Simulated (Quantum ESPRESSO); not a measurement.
# AlN: band edges against volume, part 2 of 3

How do the gap and the masses of AlN follow its volume? The cell was relaxed beforehand at this level; its volume lies 3.7 % under that of the starting entry.

Quantum ESPRESSO 7.5; DFT LDA, scalar-relativistic, plane waves, GBRV ultrasoft pseudopotentials.

So far, gap (eV): step 4 (band edges, V/V0 = 1) 3.59; step 6 (cell volume -2.0 %) 3.74; step 8 (cell volume +2.0 %) 3.43.

**9. Cell, V/V0 = 0.96**

The cell differs from the one that the last finished run ended in (a 3.298 → 3.236 Å, b 3.298 → 3.236 Å, c 4.149 → 4.056 Å).

Contents of relax.in:

```
 &control
    calculation='vc-relax',
    prefix='x',
    outdir='./tmp',
    pseudo_dir='./pseudo',
    tprnfor=.true.,
    tstress=.true.,
    forc_conv_thr=1.5d-04,
    etot_conv_thr=1.0d-06,
    nstep=40,
 /
 &system
    ibrav=0,
    nat=4,
    ntyp=2,
    ecutwfc=45.0,
    ecutrho=270.0,
    occupations='smearing',
    smearing='gaussian',
    degauss=0.001,
 /
 &electrons
    conv_thr=1.0d-10,
    mixing_beta=0.7,
    electron_maxstep=100,
 /
 &ions
 /
 &cell
    press_conv_thr=0.1,
    cell_dofree='shape',
 /
ATOMIC_SPECIES
 Al     26.9815  Al.upf
 N      14.0070  N.upf
CELL_PARAMETERS angstrom
     3.235712791    0.000000000    0.000000000
    -1.617856395    2.802209476    0.000000000
     0.000000000    0.000000000    4.056079954
ATOMIC_POSITIONS crystal
 Al     0.333333333   0.666666667   0.750000000
 Al     0.666666667   0.333333333   0.250000000
 N      0.333333333   0.666666667   0.250000000
 N      0.666666667   0.333333333   0.750000000
K_POINTS automatic
 6 6 4 0 0 0
```

The run is started by

```sh
$ OMP_NUM_THREADS=1 mpirun -n 4 pw.x -nk 4 -in relax.in > relax.out
```

The log of the run:

```text
[banner, memory and clock lines left out]
Program PWSCF v.7.5

     Message from routine setup:
     using ibrav=0 with symmetry is DISCOURAGED, use correct ibrav instead

     G-vector sticks info

     bravais-lattice index     =            0
     lattice parameter (alat)  =       6.1146  a.u.
     unit-cell volume          =     248.1839 (a.u.)^3
     number of atoms/cell      =            4
     number of atomic types    =            2
[...]
atom    4 type  2   force =    -0.00000000   -0.00000000   -0.00000000

     Total force =     0.000000     Total SCF correction =     0.000000

     Computing stress (Cartesian axis) and pressure

          total   stress  (Ry/bohr**3)                   (kbar)     P=       99.14
[...]
-0.00000000   0.00067372   0.00000000           -0.00       99.11        0.00
  -0.00000000   0.00000000   0.00067438           -0.00        0.00       99.21

     XML data file, charge density, pseudopotentials, collected wavefunctions
[key lines of the parts left out:]
!    total energy              =     -54.01514775 Ry
the Fermi energy is    13.3826 ev
convergence has been achieved in  15 iterations
```

It took 9.8 s on 4 MPI ranks of Arm Neoverse V1, shared host; peak memory 0.18 GiB.

Step by step:

| step | energy less that of the first step (eV) | largest force (eV/Å) | volume (Å³) |
| --- | --- | --- | --- |
| 1 | 0.0000 | 0.0000 | 36.78 |
| 2 | -0.0005 | 0.0000 | 36.78 |
| 3 | -0.0007 | 0.0000 | 36.78 |
| 4 | -0.0007 | 0.0000 | 36.78 |
| 5 | -0.0008 | 0.0000 | 36.78 |

| conventional cell, symmetrised | before | after | change |
| --- | --- | --- | --- |
| a (Å) | 3.236 | 3.242 | +0.2 % |
| b (Å) | 3.236 | 3.242 | +0.2 % |
| c (Å) | 4.056 | 4.041 | -0.4 % |
| volume (Å³/atom) | 9.19 | 9.19 | -0.0 % |

The relaxed structure:

```xyz
4
Lattice="3.2419 0.0000 0.0000 -1.6209 2.8075 0.0000 0.0000 0.0000 4.0407" Properties=species:S:1:pos:R:3 pbc="T T T"
Al    0.0000    1.8717    3.0305
Al    1.6209    0.9358    1.0102
N     0.0000    1.8717    1.0102
N     1.6209    0.9358    3.0305
```

The pressure is 9.91 GPa.

The cell shrank by 0.0 % in volume.

**10. Band edges, V/V0 = 0.96**

Contents of bands.in:

```
 &control
  verbosity = 'high'
    calculation='bands',
    prefix='x',
    outdir='./tmp',
    pseudo_dir='./pseudo',
 /
 &system
  nbnd = 18
    ibrav=0,
    nat=4,
    ntyp=2,
    ecutwfc=45.0,
    ecutrho=270.0,
    occupations='smearing',
    smearing='gaussian',
    degauss=0.001,
 /
 &electrons
  diago_full_acc = .true.
  diago_thr_init = 1.0d-9
    conv_thr=1.0d-10,
    mixing_beta=0.7,
    electron_maxstep=100,
 /
  ATOMIC_SPECIES
 Al     26.9815  Al.upf
 N      14.0070  N.upf
CELL_PARAMETERS angstrom
     3.241854249    0.000000000    0.000000000
    -1.620927124    2.807528134    0.000000000
     0.000000000    0.000000000    4.040726612
ATOMIC_POSITIONS crystal
 Al     0.333333333   0.666666667   0.750000000
 Al     0.666666667   0.333333333   0.250000000
 N      0.333333333   0.666666667   0.250000000
 N      0.666666667   0.333333333   0.750000000
K_POINTS crystal
 159
   0.000000000  0.000000000  0.000000000 1
   0.004127657 -0.002063829  0.000000000 1
   0.000000000  0.003574656  0.000000000 1
   0.000000000  0.000000000  0.005144813 1
   0.002918694  0.001068316  0.000000000 1
   0.002918694 -0.003987011  0.000000000 1
   0.002918694 -0.001459347  0.003637932 1
   0.002918694 -0.001459347 -0.003637932 1
      [... 151 more points cut here ...]
```

The run is started by

```sh
$ OMP_NUM_THREADS=1 mpirun -n 4 pw.x -nk 4 -in bands.in > bands.out
```

The log of the run:

```text
[banner, memory and clock lines left out]
Program PWSCF v.7.5

     Atomic positions and unit cell read from directory:
     ./tmp/x.save/
     Atomic positions from file used, from input discarded

     Message from routine setup:
     using ibrav=0 with symmetry is DISCOURAGED, use correct ibrav instead

     G-vector sticks info

     bravais-lattice index     =            0
     lattice parameter (alat)  =       6.1146  a.u.
     unit-cell volume          =     248.1839 (a.u.)^3
     number of atoms/cell      =            4
     number of atomic types    =            2
[...]
-7.6597  -3.3610   2.2477   6.1123   6.1127   7.9539   7.9546   9.5924
[...]
22.0459  23.0101

          k = 0.0000 0.0041 0.0000 (  1277 PWs)   bands (ev):

[...]
22.0459  23.0101

          k =-0.0000-0.0000 0.0041 (  1277 PWs)   bands (ev):

[...]
22.0460  23.0091

     [... levels at further points cut ...]
          k = 0.0089-0.0089-0.0089 (  1277 PWs)   bands (ev):

    -7.6575  -3.3635   2.2521   6.1079   6.1110   7.9485   7.9550   9.5866
    13.4973  14.4207  17.9944  18.0038  21.2585  21.2666  21.6674  21.6690
    22.0363  23.0195

     XML data file, pseudopotentials, collected wavefunctions
```

Elapsed: 8.9 s, on 4 MPI ranks; peak memory 0.18 GiB; 35 s of CPU time.

Principal masses from central differences at 0.008 and 0.03 1/Å; none where several bands meet, where no mass tensor could be fitted or where the gap at the point is too small for a parabola; 0.04 and 0.08 1/Å away from Γ, extrapolated to zero step, since the plane-wave count jumps with k. Band extrema:

| band | point | k1 | k2 | k3 | valleys in the zone | degeneracy | E - E_VBM (eV) | direct gap there (eV) | m1 (m_e) | m2 (m_e) | m3 (m_e) | DOS mass of one valley (m_e) | conductivity mass (m_e) | non-parabolicity (1/eV) |
| --- | --- | --- | --- | --- | --- | --- | --- | --- | --- | --- | --- | --- | --- | --- |
| conduction | Γ | 0 | 0 | 0 | 1 | 1 | 3.895 | 3.895 | 0.339 | 0.339 | 0.415 | 0.363 | 0.361 | - |
| conduction | M | 0.5 | 0.5 | 0 | 3 | 1 | 3.927 | 5.333 | 0.301 | 0.734 | 0.887 | 0.581 | 0.516 | - |
| valence | Γ | 0 | 0 | 0 | 1 | 1 | 0 | 3.895 | 0.33 | 0.885 | 0.885 | 0.636 | 0.566 | - |

The gap is 3.895 eV, +310 meV against the first member of the series.

**11. Cell, V/V0 = 1.04**

The cell differs from the one that the last finished run ended in (a 3.242 → 3.323 Å, b 3.242 → 3.323 Å, c 4.041 → 4.166 Å).

Edit relax.in of step 9 so:

```diff
@@ -36,5 +36,5 @@
 CELL_PARAMETERS angstrom
-     3.235712791    0.000000000    0.000000000
-    -1.617856395    2.802209476    0.000000000
-     0.000000000    0.000000000    4.056079954
+     3.323206544    0.000000000    0.000000000
+    -1.661603272    2.877981290    0.000000000
+     0.000000000    0.000000000    4.165756455
 ATOMIC_POSITIONS crystal
```

The run is started by

```sh
$ OMP_NUM_THREADS=1 mpirun -n 4 pw.x -nk 4 -in relax.in > relax.out
```

The log of the run:

```text
[banner, memory and clock lines left out]
Program PWSCF v.7.5

     Message from routine setup:
     using ibrav=0 with symmetry is DISCOURAGED, use correct ibrav instead

     G-vector sticks info

     bravais-lattice index     =            0
     lattice parameter (alat)  =       6.2800  a.u.
     unit-cell volume          =     268.8659 (a.u.)^3
     number of atoms/cell      =            4
     number of atomic types    =            2
[...]
atom    4 type  2   force =    -0.00000000   -0.00000000    0.00000000

     Total force =     0.000000     Total SCF correction =     0.000000

     Computing stress (Cartesian axis) and pressure

          total   stress  (Ry/bohr**3)                   (kbar)     P=      -80.05
[...]
-0.00000000  -0.00054410  -0.00000000           -0.00      -80.04       -0.00
   0.00000000  -0.00000000  -0.00054429            0.00       -0.00      -80.07

     XML data file, charge density, pseudopotentials, collected wavefunctions
[key lines of the parts left out:]
!    total energy              =     -54.01572043 Ry
the Fermi energy is    10.2362 ev
convergence has been achieved in  15 iterations
```

Run time: 11 s. Hardware: 4 MPI ranks; peak memory 0.19 GiB; 45 s of CPU time.

The pressure is -8.01 GPa.

**12. Band edges, V/V0 = 1.04**

Contents of bands.in:

```
 &control
  verbosity = 'high'
    calculation='bands',
    prefix='x',
    outdir='./tmp',
    pseudo_dir='./pseudo',
 /
 &system
  nbnd = 18
    ibrav=0,
    nat=4,
    ntyp=2,
    ecutwfc=45.0,
    ecutrho=270.0,
    occupations='smearing',
    smearing='gaussian',
    degauss=0.001,
 /
 &electrons
  diago_full_acc = .true.
  diago_thr_init = 1.0d-9
    conv_thr=1.0d-10,
    mixing_beta=0.7,
    electron_maxstep=100,
 /
  ATOMIC_SPECIES
 Al     26.9815  Al.upf
 N      14.0070  N.upf
CELL_PARAMETERS angstrom
     3.314275266    0.000000000    0.000000000
    -1.657137633    2.870246576    0.000000000
     0.000000000    0.000000000    4.188238390
ATOMIC_POSITIONS crystal
 Al     0.333333333   0.666666667   0.750000000
 Al     0.666666667   0.333333333   0.250000000
 N      0.333333333   0.666666667   0.250000000
 N      0.666666667   0.333333333   0.750000000
K_POINTS crystal
 159
   0.000000000  0.000000000  0.000000000 1
   0.004219866 -0.002109933  0.000000000 1
   0.000000000  0.003654511  0.000000000 1
   0.000000000  0.000000000  0.005332631 1
   0.002983896  0.001092182  0.000000000 1
   0.002983896 -0.004076078  0.000000000 1
   0.002983896 -0.001491948  0.003770739 1
   0.002983896 -0.001491948 -0.003770739 1
      [... 151 more points cut here ...]
```

The run is started by

```sh
$ OMP_NUM_THREADS=1 mpirun -n 4 pw.x -nk 4 -in bands.in > bands.out
```

The log of the run:

```text
[banner, memory and clock lines left out]
Program PWSCF v.7.5

     Atomic positions and unit cell read from directory:
     ./tmp/x.save/
     Atomic positions from file used, from input discarded

     Message from routine setup:
     using ibrav=0 with symmetry is DISCOURAGED, use correct ibrav instead

     G-vector sticks info

     bravais-lattice index     =            0
     lattice parameter (alat)  =       6.2800  a.u.
     unit-cell volume          =     268.8659 (a.u.)^3
     number of atoms/cell      =            4
     number of atomic types    =            2
[...]
-8.0032  -4.2123   1.7216   5.3869   5.3872   7.0725   7.0733   8.6383
[...]
20.4685  21.1878

          k = 0.0000 0.0042 0.0000 (  1397 PWs)   bands (ev):

[...]
20.4685  21.1878

          k = 0.0000 0.0000 0.0042 (  1397 PWs)   bands (ev):

[...]
20.4701  21.1866

     [... levels at further points cut ...]
          k = 0.0092-0.0092-0.0092 (  1397 PWs)   bands (ev):

    -8.0011  -4.2145   1.7258   5.3822   5.3856   7.0666   7.0735   8.6321
    11.9225  12.8188  16.6379  16.6490  19.5880  19.5962  20.2688  20.4663
    20.4669  21.1983

     XML data file, pseudopotentials, collected wavefunctions
```

Elapsed: 9.3 s, on 4 MPI ranks; peak memory 0.19 GiB; 37 s of CPU time.

Principal masses from central differences at 0.008 and 0.03 1/Å; none where several bands meet, where no mass tensor could be fitted or where the gap at the point is too small for a parabola; 0.04 and 0.08 1/Å away from Γ, extrapolated to zero step, since the plane-wave count jumps with k. Band extrema:

| band | point | k1 | k2 | k3 | valleys in the zone | degeneracy | E - E_VBM (eV) | direct gap there (eV) | m1 (m_e) | m2 (m_e) | m3 (m_e) | DOS mass of one valley (m_e) | conductivity mass (m_e) | non-parabolicity (1/eV) |
| --- | --- | --- | --- | --- | --- | --- | --- | --- | --- | --- | --- | --- | --- | --- |
| conduction | Γ | 0 | 0 | 0 | 1 | 1 | 3.273 | 3.273 | 0.307 | 0.307 | 0.328 | 0.314 | 0.314 | - |
| conduction | M | 0.5 | 0.5 | 0 | 3 | 1 | 3.691 | 5.143 | 0.282 | 0.718 | 0.898 | 0.566 | 0.495 | - |
| valence | Γ | 0 | 0 | 0 | 1 | 1 | 0 | 3.273 | 0.281 | 0.937 | 0.937 | 0.627 | 0.527 | - |

The gap is 3.273 eV, -312 meV against the first member of the series.

**13. Cell, V/V0 = 0.94**

The cell differs from the one that the last finished run ended in (a 3.314 → 3.213 Å, b 3.314 → 3.213 Å, c 4.188 → 4.028 Å).

Edit relax.in of step 11 so:

```diff
@@ -36,5 +36,5 @@
 CELL_PARAMETERS angstrom
-     3.323206544    0.000000000    0.000000000
-    -1.661603272    2.877981290    0.000000000
-     0.000000000    0.000000000    4.165756455
+     3.213084688    0.000000000    0.000000000
+    -1.606542344    2.782612965    0.000000000
+     0.000000000    0.000000000    4.027714830
 ATOMIC_POSITIONS crystal
```

The run is started by

```sh
$ OMP_NUM_THREADS=1 mpirun -n 4 pw.x -nk 4 -in relax.in > relax.out
```

The log of the run:

```text
[banner, memory and clock lines left out]
Program PWSCF v.7.5

     Message from routine setup:
     using ibrav=0 with symmetry is DISCOURAGED, use correct ibrav instead

     G-vector sticks info

     bravais-lattice index     =            0
     lattice parameter (alat)  =       6.0719  a.u.
     unit-cell volume          =     243.0134 (a.u.)^3
     number of atoms/cell      =            4
     number of atomic types    =            2
[...]
atom    4 type  2   force =    -0.00000000    0.00000000   -0.00000000

     Total force =     0.000000     Total SCF correction =     0.000000

     Computing stress (Cartesian axis) and pressure

          total   stress  (Ry/bohr**3)                   (kbar)     P=      156.67
[...]
-0.00000000   0.00106488  -0.00000000           -0.00      156.65       -0.00
  -0.00000000   0.00000000   0.00106527           -0.00        0.00      156.71

     XML data file, charge density, pseudopotentials, collected wavefunctions
[key lines of the parts left out:]
!    total energy              =     -54.01063580 Ry
the Fermi energy is    13.7792 ev
convergence has been achieved in  15 iterations
```

It took 7.9 s on 4 MPI ranks; peak memory 0.19 GiB; 31 s of CPU time.

The pressure is 15.67 GPa.

**14. Band edges, V/V0 = 0.94**

Contents of bands.in:

```
 &control
  verbosity = 'high'
    calculation='bands',
    prefix='x',
    outdir='./tmp',
    pseudo_dir='./pseudo',
 /
 &system
  nbnd = 18
    ibrav=0,
    nat=4,
    ntyp=2,
    ecutwfc=45.0,
    ecutrho=270.0,
    occupations='smearing',
    smearing='gaussian',
    degauss=0.001,
 /
 &electrons
  diago_full_acc = .true.
  diago_thr_init = 1.0d-9
    conv_thr=1.0d-10,
    mixing_beta=0.7,
    electron_maxstep=100,
 /
  ATOMIC_SPECIES
 Al     26.9815  Al.upf
 N      14.0070  N.upf
CELL_PARAMETERS angstrom
     3.221588160    0.000000000    0.000000000
    -1.610794080    2.789977187    0.000000000
     0.000000000    0.000000000    4.006480361
ATOMIC_POSITIONS crystal
 Al     0.333333333   0.666666667   0.750000000
 Al     0.666666667   0.333333333   0.250000000
 N      0.333333333   0.666666667   0.250000000
 N      0.666666667   0.333333333   0.750000000
K_POINTS crystal
 159
   0.000000000  0.000000000  0.000000000 1
   0.004101853 -0.002050927  0.000000000 1
   0.000000000  0.003552309  0.000000000 1
   0.000000000  0.000000000  0.005101209 1
   0.002900448  0.001061638  0.000000000 1
   0.002900448 -0.003962086  0.000000000 1
   0.002900448 -0.001450224  0.003607100 1
   0.002900448 -0.001450224 -0.003607100 1
      [... 151 more points cut here ...]
```

The run is started by

```sh
$ OMP_NUM_THREADS=1 mpirun -n 4 pw.x -nk 4 -in bands.in > bands.out
```

The log of the run:

```text
[banner, memory and clock lines left out]
Program PWSCF v.7.5

     Atomic positions and unit cell read from directory:
     ./tmp/x.save/
     Atomic positions from file used, from input discarded

     Message from routine setup:
     using ibrav=0 with symmetry is DISCOURAGED, use correct ibrav instead

     G-vector sticks info

     bravais-lattice index     =            0
     lattice parameter (alat)  =       6.0719  a.u.
     unit-cell volume          =     243.0134 (a.u.)^3
     number of atoms/cell      =            4
     number of atomic types    =            2
[...]
-7.5638  -3.1338   2.3924   6.3161   6.3165   8.1918   8.1925   9.8610
[...]
22.5143  23.5119

          k =-0.0000 0.0041 0.0000 (  1265 PWs)   bands (ev):

[...]
22.5143  23.5119

          k = 0.0000-0.0000 0.0041 (  1265 PWs)   bands (ev):

[...]
22.5145  23.5109

     [... levels at further points cut ...]
          k = 0.0089-0.0089-0.0089 (  1265 PWs)   bands (ev):

    -7.5616  -3.1365   2.3969   6.3118   6.3148   8.1865   8.1929   9.8553
    13.9204  14.8650  18.3744  18.3835  21.7147  21.7229  22.0013  22.0032
    22.5043  23.5211

     XML data file, pseudopotentials, collected wavefunctions
```

Run time: 7.2 s. Hardware: 4 MPI ranks; peak memory 0.19 GiB; 28 s of CPU time.

Principal masses from central differences at 0.008 and 0.03 1/Å; none where several bands meet, where no mass tensor could be fitted or where the gap at the point is too small for a parabola; 0.04 and 0.08 1/Å away from Γ, extrapolated to zero step, since the plane-wave count jumps with k. Band extrema:

| band | point | k1 | k2 | k3 | valleys in the zone | degeneracy | E - E_VBM (eV) | direct gap there (eV) | m1 (m_e) | m2 (m_e) | m3 (m_e) | DOS mass of one valley (m_e) | conductivity mass (m_e) | non-parabolicity (1/eV) |
| --- | --- | --- | --- | --- | --- | --- | --- | --- | --- | --- | --- | --- | --- | --- |
| conduction | Γ | 0 | 0 | 0 | 1 | 1 | 4.05 | 4.05 | 0.349 | 0.349 | 0.439 | 0.377 | 0.375 | - |
| conduction | M | 0.5 | 0.5 | 0 | 3 | 1 | 3.987 | 5.393 | 0.306 | 0.739 | 0.886 | 0.585 | 0.522 | - |
| valence | Γ | 0 | 0 | 0 | 1 | 1 | 0 | 4.05 | 0.341 | 0.873 | 0.873 | 0.638 | 0.574 | - |

The gap is 3.987 eV, +401 meV against the first member of the series.

**15. Cell, V/V0 = 1.06**

The cell differs from the one that the last finished run ended in (a 3.222 → 3.344 Å, b 3.222 → 3.344 Å, c 4.006 → 4.192 Å).

Edit relax.in of step 13 so:

```diff
@@ -36,5 +36,5 @@
 CELL_PARAMETERS angstrom
-     3.213084688    0.000000000    0.000000000
-    -1.606542344    2.782612965    0.000000000
-     0.000000000    0.000000000    4.027714830
+     3.344374036    0.000000000    0.000000000
+    -1.672187018    2.896312875    0.000000000
+     0.000000000    0.000000000    4.192290651
 ATOMIC_POSITIONS crystal
```

The run is started by

```sh
$ OMP_NUM_THREADS=1 mpirun -n 4 pw.x -nk 4 -in relax.in > relax.out
```

The log of the run:

```text
[banner, memory and clock lines left out]
Program PWSCF v.7.5

     Message from routine setup:
     using ibrav=0 with symmetry is DISCOURAGED, use correct ibrav instead

     G-vector sticks info

     bravais-lattice index     =            0
     lattice parameter (alat)  =       6.3200  a.u.
     unit-cell volume          =     274.0364 (a.u.)^3
     number of atoms/cell      =            4
     number of atomic types    =            2
[...]
atom    4 type  2   force =     0.00000000    0.00000000    0.00000000

     Total force =     0.000000     Total SCF correction =     0.000000

     Computing stress (Cartesian axis) and pressure

          total   stress  (Ry/bohr**3)                   (kbar)     P=     -114.08
[...]
0.00000000  -0.00077532   0.00000000            0.00     -114.05        0.00
  -0.00000000  -0.00000000  -0.00077594           -0.00       -0.00     -114.14

     XML data file, charge density, pseudopotentials, collected wavefunctions
[key lines of the parts left out:]
!    total energy              =     -54.01232092 Ry
the Fermi energy is     9.9161 ev
convergence has been achieved in  15 iterations
```

The job ended after 12 s (4 MPI ranks; peak memory 0.19 GiB).

The pressure is -11.41 GPa.

(Continued in part 3 of 3.)

[Launcher and loader lines and one remark on files are left out of these logs.]

[Logs are printed without paths, hosts, clocks, repeated set-up lines and the standing remarks that a program may print on its own settings, such as how far it seeks lower states.]

[Hosts, paths, dates, database ids (printed as entryN), source tags and the programs' standing remarks are cut or masked in the printed files.]
